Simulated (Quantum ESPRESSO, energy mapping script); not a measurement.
# Spin model of CrB2 from collinear orders (strain in the xy plane -3 %)

How strongly do the moments of CrB2 couple under PBE, QE, GBRV? The plan is to run several orders and fit a Heisenberg model.

Main program and level: Quantum ESPRESSO 7.5; PBE; plane waves, collinear spin, no spin–orbit coupling.

**1. Set-up**

The structure is hexagonal, space group P6/mmm (No. 191). Conventional cell: a = 2.881 Å, b = 2.881 Å, c = 3.070 Å, α = 90.00°, β = 90.00°, γ = 120.00°. Cr has 12 B at 2.26 Å nearest. B has 3 B at 1.66 Å and 6 Cr at 2.26 Å nearest. Farther neighbours are not listed.

As a file:

```cif
data_structure
_symmetry_space_group_name_H-M 'P 1'
_symmetry_Int_Tables_number 1
_cell_length_a 2.8809
_cell_length_b 2.8809
_cell_length_c 3.0700
_cell_angle_alpha 90.000
_cell_angle_beta 90.000
_cell_angle_gamma 120.000
_cell_volume 22.07
loop_
_atom_site_label
_atom_site_type_symbol
_atom_site_fract_x
_atom_site_fract_y
_atom_site_fract_z
_atom_site_occupancy
Cr1 Cr 0.00000 0.00000 0.00000 1
B2 B 0.33333 0.66667 0.50000 1
B3 B 0.66667 0.33333 0.50000 1
```

This cell differs from the given one by: strain in the xy plane -3 %. Atoms follow the cell and are not relaxed.

A plain semilocal functional is the cheapest rung. It tends to spread open shells too far. These runs use Quantum ESPRESSO.

**2. Order 1: parallel, cell A of 6 atoms**

The parallel order is the zero of energy for this cell and mesh.

The potential files are GBRV's for PBE; pw.x takes the functional from them.

The input, pw.in:

```
&control
  calculation = 'scf'
  prefix = 'pw'
  outdir = './tmp/'
  pseudo_dir = './pseudo/'
  verbosity = 'low'
/
&system
  ibrav = 0
  nat = 6
  ntyp = 2
  ecutwfc = 45
  ecutrho = 360
  nbnd = 34
  occupations = 'smearing'
  smearing = 'fd'
  degauss = 0.00734986
  nspin = 2
  starting_magnetization(1) = 0.1786
/
&electrons
  conv_thr = 1.5e-08
  electron_maxstep = 120
  mixing_beta = 0.3
  mixing_mode = 'plain'
/
ATOMIC_SPECIES
  Cr 51.9961 Cr.upf
  B 10.8100 B.upf
CELL_PARAMETERS angstrom
  2.88090000 0.00000000 0.00000000
  1.44045000 -2.49493259 -3.07000000
  1.44045000 2.49493259 -3.07000000
ATOMIC_POSITIONS crystal
  Cr 0.00000000 0.00000000 0.00000000
  Cr 0.50000000 0.50000000 0.50000000
  B 0.25000000 0.41666667 0.08333333
  B 0.75000000 0.91666667 0.58333333
  B 0.75000000 0.58333333 0.91666667
  B 0.25000000 0.08333333 0.41666667
K_POINTS automatic
  12 12 12 0 0 0
```

Launch:

```sh
OMP_NUM_THREADS=1 mpirun -n 4 pw.x -nk 4 -in pw.in > pw.out
```

The log of the run:

```text
Program PWSCF v.7.5 starts
[...]
unit-cell volume          =     297.8187 (a.u.)^3
     number of atoms/cell      =            6
[...]
number of electrons       =        40.00
     number of Kohn-Sham states=           34
     kinetic-energy cutoff     =      45.0000  Ry
     charge density cutoff     =     360.0000  Ry
     scf convergence threshold =      1.5E-08
[...]
Exchange-correlation=  SLA  PW   PBX  PBC
[...]
atomic species   magnetization
[...]
8 Sym. Ops., with inversion, found
[...]
number of k points=   280  Fermi-Dirac smearing, width (Ry)=  0.0073
[...]
iteration #  1     ecut=    45.00 Ry     beta= 0.30
[...]
total energy              =    -374.55818019 Ry
     estimated scf accuracy    <       7.79758350 Ry
     total magnetization       =     1.34 Bohr mag/cell
     absolute magnetization    =     1.50 Bohr mag/cell
     iteration #  2     ecut=    45.00 Ry     beta= 0.30
[...]
total energy              =    -376.17165310 Ry
     estimated scf accuracy    <       3.09602340 Ry
     total magnetization       =     3.03 Bohr mag/cell
     absolute magnetization    =     3.61 Bohr mag/cell
     iteration #  3     ecut=    45.00 Ry     beta= 0.30
[...]
total energy              =    -376.67814544 Ry
     estimated scf accuracy    <       0.08822837 Ry
     total magnetization       =     2.89 Bohr mag/cell
     absolute magnetization    =     3.10 Bohr mag/cell
     iteration #  4     ecut=    45.00 Ry     beta= 0.30
[...]
total energy              =    -376.70133907 Ry
     estimated scf accuracy    <       0.01630250 Ry
     total magnetization       =     2.86 Bohr mag/cell
     absolute magnetization    =     3.15 Bohr mag/cell
     iteration #  5     ecut=    45.00 Ry     beta= 0.30
[...]
total energy              =    -376.70307911 Ry
     estimated scf accuracy    <       0.00449148 Ry
     total magnetization       =     2.64 Bohr mag/cell
     absolute magnetization    =     2.90 Bohr mag/cell
     iteration #  6     ecut=    45.00 Ry     beta= 0.30
[...]
total energy              =    -376.70353233 Ry
     estimated scf accuracy    <       0.00534865 Ry
     total magnetization       =     2.61 Bohr mag/cell
     absolute magnetization    =     2.86 Bohr mag/cell
     iteration #  7     ecut=    45.00 Ry     beta= 0.30
[...]
total energy              =    -376.70428010 Ry
     estimated scf accuracy    <       0.00200649 Ry
     total magnetization       =     2.54 Bohr mag/cell
     absolute magnetization    =     2.78 Bohr mag/cell
     iteration #  8     ecut=    45.00 Ry     beta= 0.30
[...]
total energy              =    -376.70449049 Ry
     estimated scf accuracy    <       0.00184343 Ry
     total magnetization       =     2.39 Bohr mag/cell
     absolute magnetization    =     2.59 Bohr mag/cell
     iteration #  9     ecut=    45.00 Ry     beta= 0.30
[...]
total energy              =    -376.70541705 Ry
     estimated scf accuracy    <       0.00044137 Ry
     total magnetization       =     2.16 Bohr mag/cell
     absolute magnetization    =     2.31 Bohr mag/cell
     iteration # 10     ecut=    45.00 Ry     beta= 0.30
[...]
total energy              =    -376.70492457 Ry
     estimated scf accuracy    <       0.00018155 Ry
     total magnetization       =     2.08 Bohr mag/cell
     absolute magnetization    =     2.20 Bohr mag/cell
     iteration # 11     ecut=    45.00 Ry     beta= 0.30
[...]
total energy              =    -376.70570104 Ry
     estimated scf accuracy    <       0.00001082 Ry
     total magnetization       =     1.87 Bohr mag/cell
     absolute magnetization    =     1.93 Bohr mag/cell
     iteration # 12     ecut=    45.00 Ry     beta= 0.30
[...]
total energy              =    -376.70571437 Ry
     estimated scf accuracy    <       0.00000061 Ry
     total magnetization       =     1.89 Bohr mag/cell
     absolute magnetization    =     1.97 Bohr mag/cell
     iteration # 13     ecut=    45.00 Ry     beta= 0.30
[...]
total energy              =    -376.70571478 Ry
     estimated scf accuracy    <       0.00000011 Ry
     total magnetization       =     1.89 Bohr mag/cell
     absolute magnetization    =     1.96 Bohr mag/cell
     iteration # 14     ecut=    45.00 Ry     beta= 0.30
[...]
total energy              =    -376.70571557 Ry
     estimated scf accuracy    <       0.00000002 Ry
     total magnetization       =     1.89 Bohr mag/cell
     absolute magnetization    =     1.97 Bohr mag/cell
     iteration # 15     ecut=    45.00 Ry     beta= 0.30
[...]
Magnetic moment per site  (integrated on atomic sphere of radius R)
     atom   1 (R=0.324)  charge= 11.7619  magn=  0.8748
     atom   2 (R=0.324)  charge= 11.7619  magn=  0.8747
     atom   3 (R=0.238)  charge=  1.2907  magn= -0.0047
     atom   4 (R=0.238)  charge=  1.2907  magn= -0.0047
     atom   5 (R=0.238)  charge=  1.2907  magn= -0.0047
     atom   6 (R=0.238)  charge=  1.2907  magn= -0.0047
     End of self-consistent calculation
     Number of k-points >= 100: set verbosity='high' to print the bands.
     the Fermi energy is    17.6611 ev
!    total energy              =    -376.70571558 Ry
     estimated scf accuracy    <          1.2E-09 Ry
     smearing contrib. (-TS)   =      -0.00872911 Ry
     internal energy E=F+TS    =    -376.69698647 Ry
     The total energy is F=E-TS. E is the sum of the following terms:
     one-electron contribution =    -130.11194316 Ry
     hartree contribution      =      89.18049945 Ry
     xc contribution           =     -57.45776609 Ry
     ewald contribution        =    -278.30777666 Ry
     total magnetization       =     1.89 Bohr mag/cell
     absolute magnetization    =     1.97 Bohr mag/cell
     convergence has been achieved in  15 iterations
=------------------------------------------------------------------------------=
   JOB DONE.
=------------------------------------------------------------------------------=
```

It took 2.6 min on 4 MPI ranks of Arm Neoverse V2, shared host; peak memory 0.81 GiB; 10 min of CPU time.

Spin moment in the sphere by atom:

| atom | spin moment in the sphere (μB) |
| --- | --- |
| Cr1 | 0.875 |
| Cr2 | 0.875 |
| B3 | -0.005 |
| B4 | -0.005 |
| B5 | -0.005 |
| B6 | -0.005 |

The run ends ferromagnetic.

**3. Order 2: compensated +−, cell A of 6 atoms**

This order reverses 4 of the 6 neighbours at 2.88 Å, 2 of the 2 neighbours at 3.07 Å and 4 of the 12 neighbours at 4.21 Å, counted for an average magnetic atom.

Changes to pw.in since step 2:

```diff
@@ -10,6 +10,6 @@
   nat = 6
-  ntyp = 2
+  ntyp = 3
   ecutwfc = 45
   ecutrho = 360
-  nbnd = 34
+  nbnd = 31
   occupations = 'smearing'
@@ -19,2 +19,3 @@
   starting_magnetization(1) = 0.1786
+  starting_magnetization(2) = -0.1786
 /
@@ -27,3 +28,4 @@
 ATOMIC_SPECIES
-  Cr 51.9961 Cr.upf
+  Cr1 51.9961 Cr.upf
+  Cr2 51.9961 Cr.upf
   B 10.8100 B.upf
@@ -34,4 +36,4 @@
 ATOMIC_POSITIONS crystal
-  Cr 0.00000000 0.00000000 0.00000000
-  Cr 0.50000000 0.50000000 0.50000000
+  Cr1 0.00000000 0.00000000 0.00000000
+  Cr2 0.50000000 0.50000000 0.50000000
   B 0.25000000 0.41666667 0.08333333
```

The log of the run:

```text
[banner, memory and clock lines left out]
Program PWSCF v.7.5 starts
[...]
unit-cell volume          =     297.8187 (a.u.)^3
     number of atoms/cell      =            6
[...]
number of electrons       =        40.00
     number of Kohn-Sham states=           31
     kinetic-energy cutoff     =      45.0000  Ry
     charge density cutoff     =     360.0000  Ry
     scf convergence threshold =      1.5E-08
[...]
Exchange-correlation=  SLA  PW   PBX  PBC
[...]
atomic species   magnetization
[...]
8 Sym. Ops., with inversion, found
[...]
number of k points=   280  Fermi-Dirac smearing, width (Ry)=  0.0073
[...]
iteration #  1     ecut=    45.00 Ry     beta= 0.30
[...]
total energy              =    -374.56267779 Ry
     estimated scf accuracy    <       7.78652040 Ry
     total magnetization       =     0.00 Bohr mag/cell
     absolute magnetization    =     1.56 Bohr mag/cell
     iteration #  2     ecut=    45.00 Ry     beta= 0.30
[...]
total energy              =    -376.18620431 Ry
     estimated scf accuracy    <       2.96867281 Ry
     total magnetization       =    -0.00 Bohr mag/cell
     absolute magnetization    =     3.40 Bohr mag/cell
     iteration #  3     ecut=    45.00 Ry     beta= 0.30
[...]
total energy              =    -376.67605805 Ry
     estimated scf accuracy    <       0.07532881 Ry
     total magnetization       =    -0.00 Bohr mag/cell
     absolute magnetization    =     3.14 Bohr mag/cell
[...]
total energy              =    -376.70226737 Ry
[...]
iteration # 15     ecut=    45.00 Ry     beta= 0.30
[...]
total energy              =    -376.70226762 Ry
     estimated scf accuracy    <       0.00000003 Ry
     total magnetization       =     0.00 Bohr mag/cell
     absolute magnetization    =     2.16 Bohr mag/cell
     iteration # 16     ecut=    45.00 Ry     beta= 0.30
[...]
Magnetic moment per site  (integrated on atomic sphere of radius R)
     atom   1 (R=0.324)  charge= 11.7602  magn=  0.9243
     atom   2 (R=0.324)  charge= 11.7602  magn= -0.9237
     atom   3 (R=0.238)  charge=  1.2918  magn= -0.0000
     atom   4 (R=0.238)  charge=  1.2918  magn= -0.0000
     atom   5 (R=0.238)  charge=  1.2918  magn= -0.0000
     atom   6 (R=0.238)  charge=  1.2918  magn= -0.0000
     End of self-consistent calculation
     Number of k-points >= 100: set verbosity='high' to print the bands.
     the Fermi energy is    17.7483 ev
!    total energy              =    -376.70226783 Ry
     estimated scf accuracy    <          5.4E-09 Ry
     smearing contrib. (-TS)   =      -0.00983634 Ry
     internal energy E=F+TS    =    -376.69243149 Ry
     The total energy is F=E-TS. E is the sum of the following terms:
     one-electron contribution =    -130.08410249 Ry
     hartree contribution      =      89.15928733 Ry
     xc contribution           =     -57.45983967 Ry
     ewald contribution        =    -278.30777666 Ry
     total magnetization       =     0.00 Bohr mag/cell
     absolute magnetization    =     2.17 Bohr mag/cell
     convergence has been achieved in  16 iterations
```

Wall time 2.4 min (4 MPI ranks); peak memory 0.77 GiB; 9.5 min of CPU time.

Spin moment in the sphere by atom:

| atom | spin moment in the sphere (μB) |
| --- | --- |
| Cr1 | 0.924 |
| Cr2 | -0.924 |
| B3 | 0.000 |
| B4 | 0.000 |
| B5 | 0.000 |
| B6 | 0.000 |

The run ends antiferromagnetic, 27.22 meV a magnetic atom above the parallel order of its cell (energies taken at zero occupation width, not the printed F).

**4. Order 3: parallel, cell B of 6 atoms**

The parallel order again, as the reference for this cell.

This run holds the same structure in another cell (b 4.210 → 2.881 Å, c 4.210 → 6.140 Å, α 72.7 → 90.0°, β 70.0 → 90.0°, γ 70.0 → 120.0°).

The input, pw.in:

```
&control
  calculation = 'scf'
  prefix = 'pw'
  outdir = './tmp/'
  pseudo_dir = './pseudo/'
  verbosity = 'low'
/
&system
  ibrav = 0
  nat = 6
  ntyp = 2
  ecutwfc = 45
  ecutrho = 360
  nbnd = 34
  occupations = 'smearing'
  smearing = 'fd'
  degauss = 0.00734986
  nspin = 2
  starting_magnetization(1) = 0.1786
/
&electrons
  conv_thr = 1.5e-08
  electron_maxstep = 120
  mixing_beta = 0.3
  mixing_mode = 'plain'
/
ATOMIC_SPECIES
  Cr 51.9961 Cr.upf
  B 10.8100 B.upf
CELL_PARAMETERS angstrom
  2.88090000 0.00000000 0.00000000
  -1.44045000 2.49493259 0.00000000
  0.00000000 0.00000000 6.14000000
ATOMIC_POSITIONS crystal
  Cr 0.00000000 0.00000000 0.00000000
  Cr 0.00000000 0.00000000 0.50000000
  B 0.33333333 0.66666667 0.25000000
  B 0.33333333 0.66666667 0.75000000
  B 0.66666667 0.33333333 0.25000000
  B 0.66666667 0.33333333 0.75000000
K_POINTS automatic
  13 13 6 0 0 0
```

The log of the run:

```text
[banner, memory and clock lines left out]
Program PWSCF v.7.5 starts
[...]
unit-cell volume          =     297.8187 (a.u.)^3
     number of atoms/cell      =            6
[...]
number of electrons       =        40.00
     number of Kohn-Sham states=           34
     kinetic-energy cutoff     =      45.0000  Ry
     charge density cutoff     =     360.0000  Ry
[...]
internal energy E=F+TS    =    -376.69705966 Ry
     The total energy is F=E-TS. E is the sum of the following terms:
     one-electron contribution =    -130.11379738 Ry
     hartree contribution      =      89.18496947 Ry
     xc contribution           =     -57.46045509 Ry
     ewald contribution        =    -278.30777666 Ry
     total magnetization       =     1.94 Bohr mag/cell
     absolute magnetization    =     2.01 Bohr mag/cell
     convergence has been achieved in  16 iterations
[key lines of the parts left out:]
!    total energy              =    -376.70573255 Ry
the Fermi energy is    17.6611 ev
```

The job ended after 44 s (4 MPI ranks; peak memory 0.49 GiB; 2.9 min of CPU time).

The run ends ferromagnetic. For each magnetic atom its energy differs from the parallel run of the first cell by -0.31 meV, an error that one common reference would have brought in.

**5. Compensated +− start in cell B (6 atoms)**

This order reverses 0 of the 6 neighbours at 2.88 Å, 2 of the 2 neighbours at 3.07 Å and 12 of the 12 neighbours at 4.21 Å, counted for an average magnetic atom.

Changes to pw.in since step 4:

```diff
@@ -10,6 +10,6 @@
   nat = 6
-  ntyp = 2
+  ntyp = 3
   ecutwfc = 45
   ecutrho = 360
-  nbnd = 34
+  nbnd = 31
   occupations = 'smearing'
@@ -19,2 +19,3 @@
   starting_magnetization(1) = 0.1786
+  starting_magnetization(2) = -0.1786
 /
@@ -27,3 +28,4 @@
 ATOMIC_SPECIES
-  Cr 51.9961 Cr.upf
+  Cr1 51.9961 Cr.upf
+  Cr2 51.9961 Cr.upf
   B 10.8100 B.upf
@@ -34,4 +36,4 @@
 ATOMIC_POSITIONS crystal
-  Cr 0.00000000 0.00000000 0.00000000
-  Cr 0.00000000 0.00000000 0.50000000
+  Cr1 0.00000000 0.00000000 0.00000000
+  Cr2 0.00000000 0.00000000 0.50000000
   B 0.33333333 0.66666667 0.25000000
```

The log of the run:

```text
[banner, memory and clock lines left out]
Program PWSCF v.7.5 starts
[...]
unit-cell volume          =     297.8187 (a.u.)^3
     number of atoms/cell      =            6
[...]
number of electrons       =        40.00
     number of Kohn-Sham states=           31
     kinetic-energy cutoff     =      45.0000  Ry
     charge density cutoff     =     360.0000  Ry
[...]
internal energy E=F+TS    =    -376.68819491 Ry
     The total energy is F=E-TS. E is the sum of the following terms:
     one-electron contribution =    -130.05419623 Ry
     hartree contribution      =      89.09212949 Ry
     xc contribution           =     -57.41835151 Ry
     ewald contribution        =    -278.30777666 Ry
     total magnetization       =     0.00 Bohr mag/cell
     absolute magnetization    =     1.44 Bohr mag/cell
     convergence has been achieved in  19 iterations
[key lines of the parts left out:]
!    total energy              =    -376.69980753 Ry
the Fermi energy is    17.7016 ev
```

The job ended after 52 s (4 MPI ranks; peak memory 0.49 GiB; 3.5 min of CPU time).

The run ends antiferromagnetic, 50.31 meV a magnetic atom above the parallel order of its cell (energies taken at zero occupation width, not the printed F).

**6. Run 5 (parallel; cell C, 6 atoms)**

A new cell needs its own zero of energy.

This run holds the same structure in another cell (b 2.881 → 3.070 Å, c 6.140 → 4.990 Å, γ 120.0 → 90.0°).

The input, pw.in:

```
&control
  calculation = 'scf'
  prefix = 'pw'
  outdir = './tmp/'
  pseudo_dir = './pseudo/'
  verbosity = 'low'
/
&system
  ibrav = 0
  nat = 6
  ntyp = 2
  ecutwfc = 45
  ecutrho = 360
  nbnd = 34
  occupations = 'smearing'
  smearing = 'fd'
  degauss = 0.00734986
  nspin = 2
  starting_magnetization(1) = 0.1786
/
&electrons
  conv_thr = 1.5e-08
  electron_maxstep = 120
  mixing_beta = 0.3
  mixing_mode = 'plain'
/
ATOMIC_SPECIES
  Cr 51.9961 Cr.upf
  B 10.8100 B.upf
CELL_PARAMETERS angstrom
  -2.88090000 0.00000000 0.00000000
  0.00000000 0.00000000 -3.07000000
  0.00000000 -4.98986517 0.00000000
ATOMIC_POSITIONS crystal
  Cr 0.50000000 0.00000000 0.50000000
  Cr 0.00000000 0.00000000 0.00000000
  B 0.50000000 0.50000000 0.16666667
  B 0.00000000 0.50000000 0.66666667
  B 0.00000000 0.50000000 0.33333333
  B 0.50000000 0.50000000 0.83333333
K_POINTS automatic
  11 11 7 0 0 0
```

The log of the run:

```text
[banner, memory and clock lines left out]
Program PWSCF v.7.5 starts
[...]
unit-cell volume          =     297.8187 (a.u.)^3
     number of atoms/cell      =            6
[...]
number of electrons       =        40.00
     number of Kohn-Sham states=           34
     kinetic-energy cutoff     =      45.0000  Ry
     charge density cutoff     =     360.0000  Ry
[...]
internal energy E=F+TS    =    -376.69712288 Ry
     The total energy is F=E-TS. E is the sum of the following terms:
     one-electron contribution =    -130.11289273 Ry
     hartree contribution      =      89.18202831 Ry
     xc contribution           =     -57.45848161 Ry
     ewald contribution        =    -278.30777685 Ry
     total magnetization       =     1.90 Bohr mag/cell
     absolute magnetization    =     1.98 Bohr mag/cell
     convergence has been achieved in  15 iterations
[key lines of the parts left out:]
!    total energy              =    -376.70575226 Ry
the Fermi energy is    17.6620 ev
```

The job ended after 66 s (4 MPI ranks; peak memory 0.58 GiB).

The run ends ferromagnetic. For each magnetic atom its energy differs from the parallel run of the first cell by -0.59 meV, an error that one common reference would have brought in.

(Part 1 of 2 ends here.)

[Logs and program files are shortened in this print: banners, set-up blocks, solver, clock and traceback lines can be left out without a mark of their own.]

[Logs are printed without paths, hosts, clocks, repeated set-up lines and the standing remarks that a program may print on its own settings, such as how far it seeks lower states.]

[Hosts, paths, dates, database ids (printed as entryN), source tags and the programs' standing remarks are cut or masked in the printed files.]

[Where a cell is said to come from a database of computed structures, the database is the Materials Project.]
